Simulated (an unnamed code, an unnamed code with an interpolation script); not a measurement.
# From a coarse GW mesh to bands everywhere: CsPbF3 (R3c)

Wanted: quasiparticle gap and band widths of CsPbF3 (R3c) over the whole zone.

Method: LDA, Wannier functions and G0W0, plane waves, PAW, in the unnamed code.

### Step 1. The structure

The structure is trigonal, space group R3c (No. 161). Conventional cell: a = 6.850 Å, b = 6.850 Å, c = 16.120 Å, α = 90.00°, β = 90.00°, γ = 120.00°. Cs has 12 F at 3.10 to 3.76 Å nearest. Nearest to Pb lie 6 F at 2.33 to 2.51 Å. Nearest to F lie 2 Pb at 2.33 to 2.51 Å and 4 Cs at 3.10 to 3.76 Å. Farther neighbours and most contacts between anions are not listed.

Structure file:

```cif
data_structure
_symmetry_space_group_name_H-M 'R3c:H'
_symmetry_Int_Tables_number 161
_cell_length_a 6.8499
_cell_length_b 6.8499
_cell_length_c 16.1205
_cell_angle_alpha 90.000
_cell_angle_beta 90.000
_cell_angle_gamma 120.000
_cell_volume 655.06
loop_
_atom_site_label
_atom_site_type_symbol
_atom_site_symmetry_multiplicity
_atom_site_Wyckoff_symbol
_atom_site_fract_x
_atom_site_fract_y
_atom_site_fract_z
_atom_site_occupancy
Cs1 Cs 6 a 0.33333 0.66667 0.90947 1
Pb1 Pb 6 a 0.33333 0.66667 0.65907 1
F1 F 18 b 0.53190 0.96730 0.25000 1
```

The cell and positions come from the Crystallography Open Database and are kept as given unless a step says otherwise. Spin-orbit coupling is left out unless a step names it.

### Step 2. LDA bands

Levels along a band path, at the cheap level, show where the edges lie and whether the meshes to come will hold them.

This step: DFT, LDA, plane waves, PAW; PAW set soft_1.

Input file input.yaml:

```yaml
crystal:
  lattice:
    - [3.424965, 1.9774044647, 5.3735]
    - [-3.424965, 1.9774044647, 5.3735]
    - [0.0, -3.9548089294, 5.3735]
  atoms:
    - { symbol: Cs, position: [0.2428, 0.2428, 0.2428] }
    - { symbol: Cs, position: [0.7428, 0.7428, 0.7428] }
    - { symbol: Pb, position: [0.9924, 0.9924, 0.9924] }
    - { symbol: Pb, position: [0.4924, 0.4924, 0.4924] }
    - { symbol: F, position: [0.7819, 0.6854, 0.2827] }
    - { symbol: F, position: [0.2827, 0.7819, 0.6854] }
    - { symbol: F, position: [0.6854, 0.2827, 0.7819] }
    - { symbol: F, position: [0.7827, 0.1854, 0.2819] }
    - { symbol: F, position: [0.1854, 0.2819, 0.7827] }
    - { symbol: F, position: [0.2819, 0.7827, 0.1854] }
kpoints:
  mp_grid: { grid: [4, 4, 4] }
  band_path:
    path:
      - [[0.0, 0.0, 0.0], [0.5, 0.5, 0.5], [0.74305464, 0.25694536, 0.5]]
      - [[0.5, -0.25694536, 0.25694536], [0.5, 0.0, 0.0], [0.0, 0.0, 0.0], [0.37847268, -0.37847268, 0.0]]
      - [[0.62152732, 0.0, 0.37847268], [0.5, 0.0, 0.5], [0.0, 0.0, 0.0]]
    npoints: 10
hamiltonian:
  xc: lda
  pseudopotentials: { kind: paw, paw: { folder: soft_1 }, xc_functional: pbe }
scf:
  occupations: { method: fermi_dirac, width: 0.02 }
  n_extra_bands: 116
output:
  eigenvalues: true
  forces: true
  stress: true
  fatbands: true
  write_density: true
  write_potential: true
  elf: true
  volumetric_format: npy
```

Started as:

```bash
$ dft run input.yaml --threads 2 --pin off --max-ram 92160MiB --backend cuda --events-out ev --progress --plain --runs-dir out --devices 1 --max-vram 13GiB
```

Numbers of over 12 decimals in the logs are rounded to 6 here.

Log:

```text
scf.n_extra_bands = 116 over 44 filled bands (N_el = 88.0): the run solves 160 bands
GPUs: using 1 of 1 available (devices: 1).
Engine: dft, x86_64-unknown-linux-gnu
Pseudopotentials: kind: paw
Pseudopotential: Cs, paw, valence charge 9, recommended cutoff 420 eV (normal), soft_1/Cs.paw
Pseudopotential: Pb, paw, valence charge 14, recommended cutoff 420 eV (normal), soft_1/Pb.paw
Pseudopotential: F, paw, valence charge 7, recommended cutoff 420 eV (normal), soft_1/F.paw
Functional definition: SPW92
  exchange = slater_x
  correlation = pw_c
device memory: the entry about to start is reckoned to put 4.8 GiB on a device that reports 49.0 GiB free (of which the cap on the GPU budget leaves the run 13.0 GiB)
GPU FFT provider: cuFFT
GPU libraries: cuBLAS 13.8.2, cuFFT 12.4.0, cuSOLVER 12.3.4
Crystal: 10 atoms, lattice volume = 218.353 Å³
Basis set: ecut = 420 eV, 4259 PW (Γ)
Bands: 160, of which v1, the nominal top of the filled ones, is band 44 counted from 1 (43 counted from 0)
Symmetry: 6 space group operations
Space group: R3c (ITA 161), of the structure as read, at distance tolerance 6.0e-5 Å
k-points: 13 of 64 (time reversal used)
Non-local potential: Cs, projectors of the file, l = 0: 3, l = 1: 2, l = 2: 2, l = 3: 2
Non-local potential: Pb, projectors of the file, l = 0: 2, l = 1: 2, l = 2: 2, l = 3: 1
Non-local potential: F, projectors of the file, l = 0: 2, l = 1: 2, l = 2: 1
PAW form: soft (Blöchl's): semilocal exchange-correlation on the pseudo side does not see the compensation charge
PAW frozen core: Cs, regenerated for the run's functional, and the local potential with it (the file was generated under x = pbe(κ = 0.804, μ = 0.219515), c = pbe(β = 0.066725))
PAW frozen core: Pb, regenerated for the run's functional, and the local potential with it (the file was generated under x = pbe(κ = 0.804, μ = 0.219515), c = pbe(β = 0.066725))
PAW frozen core: F, regenerated for the run's functional, and the local potential with it (the file was generated under x = pbe(κ = 0.804, μ = 0.219515), c = pbe(β = 0.066725))
PAW one-centre angular grid: Cs, 194 points (default); XC on 64 Gauss nodes
PAW one-centre angular grid: Pb, 590 points (default); XC on 64 Gauss nodes
PAW one-centre angular grid: F, 110 points (default); XC on 64 Gauss nodes
Initial density: superposition of atomic densities (chi_scale 0.1, normalization cell, long waves kept (reshape's long-wave potential 0.00 eV rms))
Initial wavefunctions: pseudopotential atomic-orbital guess
GPU buffer pool allocated for 91125 grid points (all kernels)
GPU transforms: local potential and band sums: pruned to the plane-wave sphere, on 45×45×45
Functional: x = slater, c = lda
SCF iter   1: F=—  HF=-38997.210228 eV  |F-HF|=—  |Δ(HF+E_count)|=         —  Δρ=1.31e-1  dr2=3.18e1  ethr=3.10e-3  ⟨swp⟩=5.7  Hψ=10256  notcnv=0  defer=1060
preconditioner: auto → Resta (q_TF=auto, 2.345 Å⁻¹)  ε∞=1.7  [insulator: Δε(μ)=1.731 eV  Ē_g=27.804 eV  σ=0.020 eV  W_gap=1.00  n_scr=58 (ndim 8)  ℏωp=23.0 eV  f_vac=0.008  D(μ)=0.00/eV (n_scr^D=0)  ε∞_Penn≈1.7]
SCF iter   2: F=—  HF=-38990.912368 eV  |F-HF|=—  |Δ(HF+E_count)|=    6.30e0  Δρ=5.01e-2  dr2=6.46e0  ethr=3.10e-3  ⟨swp⟩=2.3  Hψ=3029  notcnv=0  defer=1426
SCF iter   3: F=—  HF=-38989.046935 eV  |F-HF|=—  |Δ(HF+E_count)|=    1.87e0  Δρ=8.84e-3  dr2=3.56e-1  ethr=3.10e-3  ⟨swp⟩=2.0  Hψ=2471  notcnv=0  defer=1429
SCF iter   4: F=—  HF=-38988.899447 eV  |F-HF|=—  |Δ(HF+E_count)|=   1.47e-1  Δρ=1.35e-3  dr2=3.74e-3  ethr=4.05e-4  ⟨swp⟩=2.4  Hψ=2153  notcnv=0  defer=1430
SCF iter   5: F=—  HF=-38988.899512 eV  |F-HF|=—  |Δ(HF+E_count)|=   6.49e-5  Δρ=5.78e-4  dr2=1.00e-3  ethr=4.25e-6  ⟨swp⟩=2.2  Hψ=2805  notcnv=0  defer=1427
SCF iter   6: F=—  HF=-38988.899566 eV  |F-HF|=—  |Δ(HF+E_count)|=   5.43e-5  Δρ=7.53e-5  dr2=1.22e-5  ethr=1.14e-6  ⟨swp⟩=2.0  Hψ=1121  notcnv=0  defer=1427
SCF iter   7: F=—  HF=-38988.899544 eV  |F-HF|=—  |Δ(HF+E_count)|=   2.22e-5  Δρ=1.32e-5  dr2=4.07e-7  ethr=1.39e-8  ⟨swp⟩=2.0  Hψ=1121  notcnv=0  defer=1427
SCF iter   8: F=-38988.899544 eV  HF=-38988.899544 eV  |F-HF|=6.61e-9  |Δ(HF+E_count)|=   1.22e-7  Δρ=3.41e-6  dr2=2.58e-8  ethr=1.14e-10  ⟨swp⟩=22.1  Hψ=22415  notcnv=0
SCF 1 converged in 8 iterations: F = -38988.899544 eV  dr2 = 2.58e-8
[...]
device memory: the entry about to start is reckoned to put 4.0 GiB on a device that reports 49.0 GiB free (of which the cap on the GPU budget leaves the run 13.0 GiB)
NSCF: frozen V_eff on 73 k-points
SCF converged after 8 iterations
Free energy (F): -38988.899544 eV
Harris-Foulkes:  -38988.899544 eV  (|F-HF|=6.61e-9)
Internal energy: -38988.899544 eV  (E = F + TS)
E sigma→0 (E₀):  -38988.899544 eV
Fermi energy:    6.470469 eV
--- Per-component energies (eV) ---
  E_band       = -446.560340
  E_kinetic    = 2048.045080
  E_local      = -7049.065046  (includes V_loc(G=0)·N_el)
  E_nonlocal   = 1204.396792
  E_hartree    = 2741.370534
  E_xc         = -1219.968458
  E_vxc        = -1142.305944  (∫ρ·V_xc dr)
  E_paw        = -31113.676114  (= ΣΔE_a)
  E_vpaw       = -990.371595  (= ΣTr[D̂ρ^β])
  E_aug_tail   = 0.004174  (compensation charges beyond the density's cutoff)
  E_ewald      = -5601.071887
  E_core_change = 1.065382  (= ΣΔE_core)
  E_smearing   = -0.000000  (= −TS)
  E_closure    = -0.000000  (closes the sum)
  Σ components = -38988.899544   (vs F -38988.899544, Δ=0.00e0)
--- Forces (eV/Å), atoms counted from 1 ---
  atom   1  Cs    -0.00000000    -0.00000000    -0.12123777
  atom   2  Cs    -0.00000000    -0.00000000    -0.12123777
  atom   3  Pb     0.00000000    -0.00000000     0.07819806
  atom   4  Pb     0.00000000    -0.00000000     0.07819806
  atom   5  F      0.04090495     0.00873574     0.01434417
  atom   6  F     -0.02801785     0.03105685     0.01434417
  atom   7  F     -0.01288710    -0.03979259     0.01434417
  atom   8  F      0.01288710    -0.03979259     0.01434417
  atom   9  F     -0.04090495     0.00873574     0.01434417
  atom  10  F      0.02801785     0.03105685     0.01434417
  max |Σ_I F_I| component: 1.44e-5 eV/Å
--- Stress (GPa, compression-positive) ---
       -2.441017       0.000000      -0.000000
       -0.000000      -2.441017       0.000000
       -0.000000       0.000000      -2.410222
  P = ⅓ Tr σ = -2.4308 GPa (-24.308 kbar)
--- Band table (eV; the first three rows and the last of 13) ---
  k-point 0: bands = [... 40 lower, 1.9969, 1.9969, 2.1792, 4.8503, 8.1045, 8.1045, 8.2226, 9.8985, ... 112 higher]
  k-point 1: bands = [... 40 lower, 1.9792, 1.9864, 2.3895, 4.3552, 8.3785, 8.5485, 9.0097, 9.8319, ... 112 higher]
  k-point 2: bands = [... 40 lower, 1.9874, 1.9874, 3.2568, 3.2568, 9.2947, 9.2947, 9.5140, 9.5140, ... 112 higher]
  k-point 12: bands = [... 40 lower, 1.9031, 1.9031, 3.2479, 3.2479, 9.5896, 9.5896, 9.5936, 9.5936, ... 112 higher]
```

Elapsed: 24 s, on 1 × NVIDIA H100 80GB HBM3 (shared by 6 runs) with 2 threads of AMD EPYC 7R13 (Zen 3), shared host; peak memory 1.1 GiB; 22 s of CPU time.

Numbers from this step:

```
pressure             : -2.431 GPa
filled bands         : 44
gap                  : 3.239 eV
valence top at       : Γ
conduction bottom at : k = (0.038, -0.038, 0.000)
least direct gap     : 3.254 eV
```

The gap is indirect, with the least direct gap 0.015 eV higher.

ELF in the ac plane of the conventional cell at fractional y = 0.000, with atoms of Cs and Pb and F within 0.2 Å of it. It is the smooth field of the valence electrons, not physical close to the nuclei.

Ten even steps from '0' (0.01) to '9' (0.88), each cell a mean:
```
1253100000012211441
5431000000036752145
2100000000025763011
2210000000001210012
9974002455310002689
5897116888851017996
4898116888841017995
9974001343200002589
2100000000001343112
0001210000015888510
3311110000015776223
1342000000001211342
1242122100000002441
5421477410000001245
2101576310000000012
2200121000000000012
9974100024553102689
5899400378888305996
4899400368887305995
9973000013432002689
2112442000000000012
0037887300000122100
3224776200000011123
1342121000000001442
```
Columns run along a (6.8 Å), rows up along c (16.1 Å), edges of the conventional cell, whose origin can differ from the input's. Atoms in or near the plane, at fractional coordinates: Cs at (0.00, 0.24), Cs at (0.00, 0.74), Pb at (0.00, 0.99), Pb at (0.00, 0.49), F at (0.53, 0.25), F at (0.44, 0.75).

Valence density in the ac plane of the conventional cell at fractional y = 0.000, with atoms of Cs and Pb and F within 0.2 Å of it. It is the smooth field of the valence electrons, not physical close to the nuclei.

Ten steps, logarithmic in the rise over the least value, from '0' (0.01 × 1e0 e/Å³) to '9' (7.10 × 1e0 e/Å³), each cell a mean:
```
9863100000001112579
5531100000123432245
1100000000123332111
1100000000000100001
5431001344210001244
4553114799631002455
3553113798520002554
5431001222100001245
1110000000001222111
1111110000013565311
5432110000013455334
9863100000000122479
9863211100000012579
5532344210000011245
1111233210000000011
1100011000000000001
5431000013432101244
4553100148995212455
3553100147985212454
5432000012221001245
1111221000000000011
1124664200000011111
5434553200000011234
9863211000000012479
```
Columns run along a (6.8 Å), rows up along c (16.1 Å), edges of the conventional cell, whose origin can differ from the input's. Atoms in or near the plane, at fractional coordinates: Cs at (0.00, 0.24), Cs at (0.00, 0.74), Pb at (0.00, 0.99), Pb at (0.00, 0.49), F at (0.53, 0.25), F at (0.44, 0.75).

### Step 3. Wannier functions (Cs:5p F:2p Pb:6s Pb:6p) on 8×8×8

Localised functions give a small Hamiltonian that interpolates between mesh points at no cost.

This step: maximally localised Wannier functions, LDA, plane waves, PAW; PAW set soft_1.

input.yaml, the sections that differ from step 2:

```yaml
kpoints:
  mp_grid: { grid: [4, 4, 4] }
scf:
  occupations: { method: fixed }
  n_extra_bands: 116
output:
  wannier:
    kmesh: [8, 8, 8]
    projections:
      - { species: Cs, l: p, shell: 5 }
      - { species: F, l: p, shell: 2 }
      - { species: Pb, l: s, shell: 6 }
      - { species: Pb, l: p, shell: 6 }
    minimise: true
    write_hr: true
    seedname: w
    conv_tol: 1.0e-06
    max_iter: 20000
    stability_check: false
    disentanglement:
      window: [-3.8, 12.59]
      frozen_window: [-3.8, 9.59]
      conv_tol: 1.0e-08
# crystal, hamiltonian: as in step 2
```

Log:

```text
[...]
GPUs: using 1 of 1 available (devices: 1).
[...]
GPU FFT provider: cuFFT
GPU libraries: cuBLAS 13.8.2, cuFFT 12.4.0, cuSOLVER 12.3.4
Crystal: 10 atoms, lattice volume = 218.353 Å³
Basis set: ecut = 420 eV, 4259 PW (Γ)
Bands: 160, of which v1, the nominal top of the filled ones, is band 44 counted from 1 (43 counted from 0)
Symmetry: 6 space group operations
[...]
k-points: 13 of 64 (time reversal used)
[...]
GPU buffer pool allocated for 91125 grid points (all kernels)
[...]
SCF iter   1: F=—  HF=-38997.210365 eV  |F-HF|=—  |Δ(HF+E_count)|=         —  Δρ=1.31e-1  dr2=3.18e1  ethr=3.10e-3  ⟨swp⟩=4.5  Hψ=7270  notcnv=0  defer=1471
[...]
SCF iter   9: F=-38988.899544 eV  HF=-38988.899544 eV  |F-HF|=1.67e-9  |Δ(HF+E_count)|=   8.73e-8  Δρ=1.25e-6  dr2=2.93e-9  ethr=1.14e-10  ⟨swp⟩=17.5  Hψ=21232  notcnv=0
SCF 1 converged in 9 iterations: F = -38988.899544 eV  dr2 = 2.93e-9
[...]
NSCF: frozen V_eff on 13 k-points
the band table was solved once the SCF had ended and its energy, with any forces and stress, was formed, with the checks that follow a solve (7544 applications of the Hamiltonian). They found nothing against the state; the energy, forces and stress were not computed again (output.eigenvalues in the input reference)
[...]
the Wannier pass solved 67 of the 512 points of its mesh, and has the states at the others by symmetry: states obtained by the crystal's operations at points that were solved too leave a residual of 3.66e-13 eV (read by the count's bands and the next), within 5.56e-6 eV
SCF converged after 9 iterations
Free energy (F): -38988.899544 eV
[...]
Internal energy: -38988.899544 eV  (E = F + TS)
E sigma→0 (E₀):  -38988.899544 eV
Fermi energy:    4.850374 eV
[...]
--- Band table (eV; the first three rows and the last of 13) ---
  k-point 0: bands = [... 40 lower, 1.9969, 1.9969, 2.1792, 4.8504, 8.1045, 8.1045, 8.2226, 9.8984, ... 112 higher]
  k-point 1: bands = [... 40 lower, 1.9792, 1.9864, 2.3896, 4.3552, 8.3785, 8.5485, 9.0097, 9.8319, ... 112 higher]
  k-point 2: bands = [... 40 lower, 1.9875, 1.9875, 3.2569, 3.2569, 9.2947, 9.2947, 9.5139, 9.5139, ... 112 higher]
  k-point 12: bands = [... 40 lower, 1.9031, 1.9031, 3.2479, 3.2479, 9.5896, 9.5896, 9.5936, 9.5936, ... 112 higher]
Wannier search: line search 1 of at most 20000: gauge-dependent spread (as the search counts it) 7.8994047 Å², largest recent change 6.9e-1 Å² against conv_tol 1.0e-6 Å², 0 stops escaped
[...]
```

The job ended after 59 s (1 × NVIDIA H100 80GB HBM3 (shared by 6 runs) with 2 threads; peak memory 2.6 GiB).

w.win, one line in 2:

```text
! dft wannier90 interface
! states of the run's bands (counted from 1): 1-57
num_wann  = 32
conv_tol = 1e-6
dis_win_min = -3.8
dis_froz_min = -3.8
dis_num_iter = 10000
guiding_centres = true

Ang
       -3.424964999986969       1.9774044647075233                   5.3735
end unit_cell_cart
begin atoms_frac
Cs                    0.7428                   0.7428                   0.7428
Pb                    0.4924                   0.4924                   0.4924
F                     0.2827                   0.7819                   0.6854
F                     0.7827                   0.1854                   0.2819
F                     0.2819                   0.7827                   0.1854
```

This step gave:

```yaml
gauge_invariant_spread: 48.67 Å²
diagonal_spread: 0.03783 Å²
off_diagonal_spread: 3.589 Å²
total_spread: 52.30 Å²
least_projectability: 0.5060
localisation_steps: 716
disentanglement_steps: 178
r_m_s_interpolation_error: 6.77e-4 eV
r_m_s_error_near_the_gap: 0.001769 eV
```

Near the gap the model misses directly solved bands by 1.8 meV r.m.s. and by 22 meV at most in the window tested. This tests the starting bands, not the corrections carried with them.

Wannier functions, by row:

```
function   x (Å)   y (Å)  z (Å)  spread (Å²)  nearest atom  distance (Å)
       1       0       0  3.899        1.479           Cs1         0.015
       2   0.003  -0.003  3.918         1.46           Cs1         0.006
       3  -0.003   0.003  3.918         1.46           Cs1         0.006
       4       0       0  11.96        1.479           Cs2         0.015
       5  -0.003  -0.003  11.98         1.46           Cs2         0.006
       6   0.003   0.003  11.98         1.46           Cs2         0.006
       7   0.327   1.773  9.413        0.695            F5         0.015
       8    0.35   1.779    9.4        0.625            F5         0.021
       9   0.322   1.772  9.389        0.761            F5          0.02
      10  -1.699  -0.604  9.413        0.695            F6         0.015
      11    -1.7  -0.603  9.388        0.734            F6         0.019
      12  -1.711  -0.589  9.401        0.652            F6         0.017
      13   1.372  -1.169  9.413        0.695            F7         0.015
      14    1.37  -1.173  9.396        0.721            F7         0.013
      15   1.368  -1.184  9.393        0.666            F7         0.016
      16   2.053   0.808  6.726        0.695            F8         0.015
      17   2.055   0.804  6.709        0.721            F8         0.013
      18   2.057   0.793  6.707        0.666            F8         0.016
      19  -0.327  -2.182  6.726        0.695            F9         0.015
      20   -0.35  -2.176  6.713        0.625            F9         0.021
      21  -0.322  -2.183  6.703        0.761            F9          0.02
      22  -1.726   1.374  6.726        0.695           F10         0.015
      23  -1.725   1.374  6.701        0.734           F10         0.019
      24  -1.714   1.388  6.714        0.652           F10         0.017
      25   -0.52  -0.372  15.97        3.712           Pb3          0.64
      26    0.52  -0.372  7.908        3.712           Pb4          0.64
      27  -0.003  -0.002  15.01        4.365           Pb3         0.987
      28   0.585  -0.264  15.96        3.715           Pb3         0.642
      29  -0.062   0.638  15.96        3.714           Pb3         0.642
      30   0.003  -0.002   6.95        4.365           Pb4         0.987
      31  -0.585  -0.264  7.904        3.715           Pb4         0.642
      32   0.062   0.638  7.904        3.714           Pb4         0.642
```

Frozen up to 4.74 eV; above it the model need not follow the bands. Electronic bands along the path, in eV, zero at the valence-band top:

```
     point  band 41  band 42  band 43  band 44  band 45  band 46  band 47  band 48
         Γ    -2.85    -2.85    -2.67     0.00     3.25     3.25     3.37     5.44
   halfway    -2.90    -2.90    -2.49    -0.51     3.73     3.73     4.04     4.89
         T    -2.95    -2.95    -1.60    -1.60     4.74     4.74     4.75     4.75
   halfway    -2.91    -2.91    -1.42    -1.42     4.08     4.08     4.86     4.86
        H2    -2.87    -2.87    -1.23    -1.23     3.78     3.78     4.97     4.97
jump to H0    -2.87    -2.87    -1.23    -1.23     3.78     3.78     4.97     4.97
   halfway    -2.87    -2.87    -1.40    -1.40     4.02     4.02     4.79     4.79
         L    -2.86    -2.86    -1.59    -1.59     4.44     4.44     4.66     4.66
   halfway    -2.87    -2.86    -2.46    -0.50     3.53     3.70     4.16     5.10
         Γ    -2.85    -2.85    -2.67     0.00     3.25     3.25     3.37     5.44
   halfway    -2.89    -2.85    -2.30    -0.63     3.56     3.88     4.54     4.84
        S0    -2.91    -2.82    -1.41    -1.06     3.61     4.14     4.46     5.23
jump to S2    -2.91    -2.82    -1.41    -1.06     3.61     4.14     4.46     5.23
   halfway    -2.92    -2.80    -1.52    -0.77     3.51     4.08     4.26     5.51
         F    -2.92    -2.79    -1.56    -0.67     3.47     4.10     4.16     5.62
   halfway    -2.91    -2.84    -2.34    -0.43     3.61     3.63     4.36     4.48
         Γ    -2.85    -2.85    -2.67     0.00     3.25     3.25     3.37     5.44
```

The same for Kohn-Sham, solved directly:

```
point  band 41  band 42  band 43  band 44  band 45  band 46  band 47  band 48
    Γ    -2.85    -2.85    -2.67     0.00     3.25     3.25     3.37     5.05
    T    -2.95    -2.95    -1.60    -1.60     4.74     4.74     4.74     4.74
   H2    -2.87    -2.87    -1.23    -1.23     3.78     3.78     4.97     4.97
   H0    -2.87    -2.87    -1.23    -1.23     3.78     3.78     4.97     4.97
    L    -2.86    -2.86    -1.59    -1.59     4.44     4.44     4.66     4.66
    Γ    -2.85    -2.85    -2.67     0.00     3.25     3.25     3.37     5.05
   S0    -2.92    -2.82    -1.41    -1.06     3.61     4.14     4.46     5.23
   S2    -2.92    -2.82    -1.41    -1.06     3.61     4.14     4.46     5.23
    F    -2.92    -2.79    -1.56    -0.67     3.47     4.10     4.16     5.62
    Γ    -2.85    -2.85    -2.67     0.00     3.25     3.25     3.37     5.05
```

(Part 1 of 2 ends here.)

[Paths, hosts, dates, memory and timing lines, banners, echoed tables and standing remarks are left out of the program output.]

[Logs are printed without paths, hosts, clocks, repeated set-up lines and the standing remarks that a program may print on its own settings, such as how far it seeks lower states.]

[Runs of the session that timed out or met a known fault of the program may be left out.]

[Hosts, paths, dates, database ids (printed as entryN), source tags and the programs' standing remarks are cut or masked in the printed files.]
